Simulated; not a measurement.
# How well the gap of NaTaO3 (Pnma) can be computed, part 2 of 2

Wanted: the gap of NaTaO3 (Pnma) by functionals, hybrids and G0W0, carried to the basis limit, with what remains uncertain.

Density functionals, hybrids, G0W0, plane waves, PAW. Known limits of the many-body steps: not at the basis limit; no spin-orbit coupling; coarse k mesh.

So far. Step 6 (G0W0, 4×2×4 mesh, 703 empty bands, screening to 120 eV …): The gap on the mesh goes from 2.59 eV to 4.04 eV, a correction of +1.45 eV. Between the two edge states, bare exchange in place of the xc potential would open the gap by 10.63 eV, and correlation takes back 9.18 eV. Step 7 (G0W0, 4×2×4 mesh, 1512 empty bands, screening to 200 …): Against the run with 4×2×4 mesh, 703 empty bands, screening to 120 eV, hard PAW files, the gap moves by +0.11 eV.

### Step 8. G0W0, 4×2×4 mesh, 2919 empty bands, screening to 310 eV, hard PAW files

Level of this step: G0W0 on LDA, plane waves, PAW.

The input, input.yaml:

```yaml
crystal:
  lattice:
    - [5.5212, 0.0, 0.0]
    - [0.0, 7.789, 0.0]
    - [0.0, 0.0, 5.4768]
  atoms:
    - { symbol: Na, position: [0.518, 0.25, 0.0023] }
    - { symbol: Na, position: [0.482, 0.75, 0.9977] }
    - { symbol: Na, position: [0.982, 0.75, 0.5023] }
    - { symbol: Na, position: [0.018, 0.25, 0.4977] }
    - { symbol: Ta, position: [0.0, 0.0, 0.0] }
    - { symbol: Ta, position: [0.0, 0.5, 0.0] }
    - { symbol: Ta, position: [0.5, 0.0, 0.5] }
    - { symbol: Ta, position: [0.5, 0.5, 0.5] }
    - { symbol: O, position: [0.9899, 0.25, 0.9384] }
    - { symbol: O, position: [0.0101, 0.75, 0.0616] }
    - { symbol: O, position: [0.5101, 0.75, 0.4384] }
    - { symbol: O, position: [0.4899, 0.25, 0.5616] }
    - { symbol: O, position: [0.2845, 0.031, 0.2143] }
    - { symbol: O, position: [0.7155, 0.531, 0.7857] }
    - { symbol: O, position: [0.2155, 0.969, 0.7143] }
    - { symbol: O, position: [0.7845, 0.469, 0.2857] }
    - { symbol: O, position: [0.7155, 0.969, 0.7857] }
    - { symbol: O, position: [0.2845, 0.469, 0.2143] }
    - { symbol: O, position: [0.7845, 0.031, 0.2857] }
    - { symbol: O, position: [0.2155, 0.531, 0.7143] }
kpoints:
  mp_grid: { grid: [4, 2, 4] }
hamiltonian:
  xc: lda
  pseudopotentials: { kind: paw, source: dft }
scf:
  occupations: { method: fixed }
gw:
  n_empty_bands: 2919
  ecut_chi: 310.0
  qp_bands: [v4, c4]
  qp_kpoints: band_edges
  screening: { model: contour_deformation }
```

Command:

```sh
$ dft run input.yaml --threads 16 --pin off --max-ram 82944MiB --backend cuda --events-out ev --progress --plain --runs-dir out --devices 1 --max-vram 78GiB
```

Numbers of over 12 decimals in the logs are rounded to 6 here.

Log:

```text
GPUs: using 1 of 1 available (devices: 1).
[...]
Crystal: 20 atoms, lattice volume = 235.528 Å³
Basis set: ecut = 930 eV, 15219 PW (Γ)
Bands: 130, of which v1, the nominal top of the filled ones, is band 108 counted from 1 (107 counted from 0)
Symmetry: 8 space group operations
[...]
k-points: 18 of 32
[...]
SCF iter   1: F=—  HF=-78682.963208 eV  |F-HF|=—  |Δ(HF+E_count)|=         —  Δρ=9.77e-2  dr2=1.63e1  ethr=3.10e-3  ⟨swp⟩=4.0  Hψ=7041  notcnv=0  defer=289
[...]
SCF iter   6: F=—  HF=-78676.965713 eV  |F-HF|=—  |Δ(HF+E_count)|=   2.70e-4  Δρ=7.61e-4  dr2=1.04e-3  ethr=1.44e-6  ⟨swp⟩=2.0  Hψ=3307  notcnv=0  defer=354
[...]
SCF iter   9: F=—  HF=-78676.965535 eV  |F-HF|=—  |Δ(HF+E_count)|=   1.19e-7  Δρ=1.05e-5  dr2=1.83e-7  ethr=1.74e-9  ⟨swp⟩=2.0  Hψ=3840  notcnv=0  defer=291
[...]
SCF iter  11: F=-78676.965535 eV  HF=-78676.965535 eV  |F-HF|=7.95e-9  |Δ(HF+E_count)|=   1.36e-7  Δρ=2.22e-6  dr2=1.07e-8  ethr=4.63e-11  ⟨swp⟩=2.0  Hψ=7125  notcnv=0
SCF 1 converged in 11 iterations: F = -78676.965535 eV  dr2 = 1.07e-8
[...]
SCF converged after 11 iterations
[...]
10   112     12.7365   -14.5396    -4.9513   -20.3177  0.7676    13.5744    13.5632  root
    11   105      8.2336   -25.6184     4.2112   -20.5712  0.7217     7.3832     7.3977  root
    11   106      8.2336   -25.6184     4.2112   -20.5712  0.7217     7.3832     7.3977  root
    11   107      8.2861   -25.6162     4.1790   -20.6062  0.7223     7.4411     7.4552  root
    11   108      8.2861   -25.6162     4.1790   -20.6062  0.7223     7.4411     7.4552  root
    11   109     12.8913   -14.3181    -5.1085   -20.2702  0.7667    13.7473    13.7350  root
    11   110     12.8913   -14.3181    -5.1085   -20.2702  0.7667    13.7473    13.7350  root
    11   111     12.8950   -14.3368    -5.0519   -20.2256  0.7671    13.7439    13.7319  root
    11   112     12.8950   -14.3368    -5.0519   -20.2256  0.7671    13.7439    13.7319  root
    12   105      8.2033   -25.5606     4.2031   -20.5262  0.7220     7.3578     7.3721  root
    12   106      8.2033   -25.5606     4.2031   -20.5262  0.7220     7.3578     7.3721  root
    12   107      8.2285   -25.4793     4.1786   -20.4740  0.7214     7.3877     7.4019  root
    12   108      8.2285   -25.4793     4.1786   -20.4740  0.7214     7.3877     7.4019  root
    12   109     12.6359   -14.4705    -4.9300   -20.2177  0.7681    13.4641    13.4530  root
    12   110     12.6359   -14.4705    -4.9300   -20.2177  0.7681    13.4641    13.4530  root
    12   111     12.7828   -14.6449    -4.9939   -20.4682  0.7653    13.6241    13.6122  root
    12   112     12.7828   -14.6449    -4.9939   -20.4682  0.7653    13.6241    13.6122  root
    13   105      7.8821   -26.5569     3.9769   -21.7094  0.7355     6.9972     7.0117  root
    13   106      7.8821   -26.5569     3.9769   -21.7094  0.7355     6.9972     7.0117  root
    13   107      8.5161   -25.8126     4.1812   -20.8065  0.7232     7.6778     7.6912  root
    13   108      8.5161   -25.8126     4.1812   -20.8065  0.7232     7.6778     7.6912  root
    13   109     11.7794   -13.7517    -4.8571   -19.4326  0.7828    12.6126    12.6032  root
    13   110     11.7794   -13.7517    -4.8571   -19.4326  0.7828    12.6126    12.6032  root
    13   111     13.3777   -14.9331    -5.1603   -20.9368  0.7556    14.2348    14.2211  root
[...]
17   105      8.2303   -25.5291     4.2059   -20.4906  0.7215     7.3833     7.3978  root
    17   106      8.2303   -25.5291     4.2059   -20.4906  0.7215     7.3833     7.3978  root
    17   107      8.2303   -25.5291     4.2059   -20.4906  0.7215     7.3833     7.3978  root
    17   108      8.2303   -25.5291     4.2059   -20.4906  0.7215     7.3833     7.3978  root
    17   109     12.6983   -14.5971    -4.9412   -20.3640  0.7679    13.5349    13.5239  root
    17   110     12.6983   -14.5971    -4.9412   -20.3640  0.7679    13.5349    13.5239  root
    17   111     12.6983   -14.5971    -4.9412   -20.3640  0.7679    13.5349    13.5239  root
    17   112     12.6983   -14.5971    -4.9412   -20.3640  0.7679    13.5349    13.5239  root
```

It took 8.9 min on 1 × NVIDIA GB200 (shared by 2 runs) with 16 threads of Arm Neoverse V2, shared host; peak memory 37 GiB.

Numbers from this step:

```
bands summed                                 : 3027
RPA ε∞ on this mesh (eigenvalues)            : 5.205, 5.300, 5.435
plane waves in the screening matrix          : 2911
q-points in the mesh                         : 32
G0W0 gap on the mesh                         : 4.238 eV
k of the valence top                         : 0, 0, 0
k of the conduction bottom                   : 0, 0, 0
starting gap on the mesh                     : 2.592 eV
Z at the valence top                         : 0.7237
Z at the conduction bottom                   : 0.7918
least direct G0W0 gap on the computed points : 4.238 eV
```

Against the run with 4×2×4 mesh, 1512 empty bands, screening to 200 eV, hard PAW files, the gap moves by +0.08 eV.

Limits: finite bands, cutoff and mesh; no spin-orbit coupling; coarse k mesh. v1 is the top filled band, c1 the lowest empty one. Levels before and after the correction, in eV, zero at the valence-band top of each column:

```
           conduction bottom  valence top
Kohn-Sham               2.59         0.00
     G0W0               4.24         0.00
```

```
           level  occupation  energy (eV)
Kohn-Sham   Γ v4           2       -0.198
Kohn-Sham   Γ v3           2       -0.143
Kohn-Sham   Γ v2           2       -0.073
Kohn-Sham   Γ v1           2        0.000
Kohn-Sham   Γ c1           0        2.592
Kohn-Sham   Γ c2           0        2.593
Kohn-Sham   Γ c3           0        2.680
Kohn-Sham   Γ c4           0        2.756
     G0W0   Γ v4           2       -0.195
     G0W0   Γ v3           2       -0.131
     G0W0   Γ v2           2       -0.067
     G0W0   Γ v1           2        0.000
     G0W0   Γ c1           0        4.258
     G0W0   Γ c2           0        4.238
     G0W0   Γ c3           0        4.331
     G0W0   Γ c4           0        4.429
```

How the two edges are built up, in eV (the quasiparticle level is the starting level plus Σx plus Σc less Vxc):

```
       run               edge  start      Σx     Σc     Vxc     Z     QP
 811 bands        valence top   8.65  -25.84   4.61  -20.88  0.73   8.29
 811 bands  conduction bottom  11.24  -13.10  -4.57  -18.77  0.79  12.34
1620 bands        valence top   8.65  -25.84   4.34  -20.88  0.73   8.02
1620 bands  conduction bottom  11.24  -13.10  -4.73  -18.77  0.79  12.18
3027 bands        valence top   8.65  -25.84   4.15  -20.88  0.72   7.83
3027 bands  conduction bottom  11.24  -13.10  -4.84  -18.77  0.79  12.07
```

### Step 9. G0W0@LDA, 4×4×4 mesh, 703 empty bands, screening to 120 eV, hard PAW files

A second mesh at equal bands and cutoff isolates the sampling error. Bands and cutoff differ from the step before, so it is read against an earlier run that matches them.

input.yaml, as its differences from that of step 8:

```diff
@@ -27,3 +27,3 @@
 kpoints:
-  mp_grid: { grid: [4, 2, 4] }
+  mp_grid: { grid: [4, 4, 4] }
 hamiltonian:
@@ -34,4 +34,4 @@
 gw:
-  n_empty_bands: 2919
-  ecut_chi: 310.0
+  n_empty_bands: 703
+  ecut_chi: 120.0
   qp_bands: [v4, c4]
```

Log:

```text
GPUs: using 1 of 1 available (devices: 1).
[...]
Crystal: 20 atoms, lattice volume = 235.528 Å³
Basis set: ecut = 930 eV, 15219 PW (Γ)
Bands: 130, of which v1, the nominal top of the filled ones, is band 108 counted from 1 (107 counted from 0)
Symmetry: 8 space group operations
[...]
k-points: 27 of 64
[...]
20   110     11.3287   -13.1110    -4.6738   -18.9086  0.7953    12.4690    12.4524  root
    20   111     13.5160   -15.1631    -4.7758   -21.1714  0.7595    14.7787    14.7485  root
[...]
26   109     12.6990   -14.5949    -4.5986   -20.3618  0.7719    13.8907    13.8672  root
    26   110     12.6990   -14.5949    -4.5986   -20.3618  0.7719    13.8907    13.8672  root
    26   111     12.6990   -14.5949    -4.5986   -20.3618  0.7719    13.8907    13.8672  root
    26   112     12.6990   -14.5949    -4.5986   -20.3618  0.7719    13.8907    13.8672  root
[key lines of the parts left out:]
SCF converged after 10 iterations
```

Run time: 2.7 min. Hardware: 1 × NVIDIA GB200 (shared by 2 runs) with 16 threads; peak memory 9.6 GiB; 6.8 min of CPU time.

This step gave:

| Item | Value |
| --- | --- |
| bands summed | 811 |
| RPA ε∞ on this mesh (eigenvalues) | 5.199, 5.210, 5.305 |
| plane waves in the screening matrix | 681 |
| G0W0 gap on the mesh | 4.054 eV |
| k of the valence top | 0, 0, 0 |
| k of the conduction bottom | 0, 0, 0 |
| starting gap on the mesh | 2.598 eV |
| least direct G0W0 gap on the computed points | 4.054 eV |

Against the run with 4×2×4 mesh, 703 empty bands, screening to 120 eV, hard PAW files, the gap moves by +0.009 eV.

### Step 10. The ladder

Times are wall times on 1 × NVIDIA GB200 (shared by 2 runs) with 16 threads of Arm Neoverse V2, shared host, good to a factor of about two. G0W0 rows are gaps on the mesh, lowered by the amount that the mesh misses the start's edges, a rough step that assumes the same correction there.

```
                                      level  gap (eV)  least direct gap (eV)     time
                                        LDA      2.59                   2.59      2 s
                                    LDA+SOC      2.47                   2.47    4.7 s
                                      HSE06      4.13                   4.13     18 s
                                  HSE06+SOC      4.02                   4.02  1.7 min
       G0W0@LDA (703 empty bands, hard PAW)      4.04                      -     71 s
      G0W0@LDA (1512 empty bands, hard PAW)      4.15                      -  2.9 min
      G0W0@LDA (2919 empty bands, hard PAW)      4.24                      -  8.9 min
G0W0@LDA (703 empty bands, 4×4×4, hard PAW)      4.05                      -  2.7 min
```

### Step 11. Adding up the best estimate

```
                                                                   term      eV  running total (eV)
                                             G0W0 on the mesh, top rung   4.238               4.238
to the limit, by a line in one over the bands through the two top rungs  +0.097               4.335
                                      shift on 4×4×4 less that on 4×2×4  +0.003               4.338
                                            spin-orbit change, from LDA  −0.118               4.220
```

### Step 12. Outcome

```
LDA gap                                        : 2.59 eV, direct
HSE06                                          : 4.13 eV
G0W0, top rung on the mesh                     : 4.24 eV
best estimate, G0W0@LDA with spin-orbit change : 4.22 eV
GW settings of the top rung                    : 4×2×4 mesh, 2919 empty bands, screening to 310 eV, hard PAW files
known limits                                   : one-shot GW, static lattice; coarse k mesh
```

In words: The best estimate for G0W0@LDA is 4.22 eV, direct on the mesh, against 2.47 eV at the start (both with spin-orbit coupling). The pair of rungs below gives a limit −0.07 eV away. Among the functionals HSE06 comes nearest: −0.21 eV from the estimate without its spin-orbit term (4.34 eV). All runs took 18 min, 88 % of it in G0W0. The 4×2×4 mesh is coarse for this cell (its supercell is 16 Å along the shortest edge). The RPA ε∞ on it, from the LDA start, is 5.21, 5.30 and 5.43; such meshes misread the long-range screening, most where the gap is narrow.

[Paths, hosts, dates, memory and timing lines, banners, echoed tables and standing remarks are left out of the program output.]

[Logs are printed without paths, hosts, clocks, repeated set-up lines and the standing remarks that a program may print on its own settings, such as how far it seeks lower states.]

[Runs of the session that timed out or met a known fault of the program may be left out.]

[Cells called generated may have been cut or substituted from an entry of the Crystallography Open Database or the Materials Project.]

[Hosts, paths, dates, database ids (printed as entryN), source tags and the programs' standing remarks are cut or masked in the printed files.]
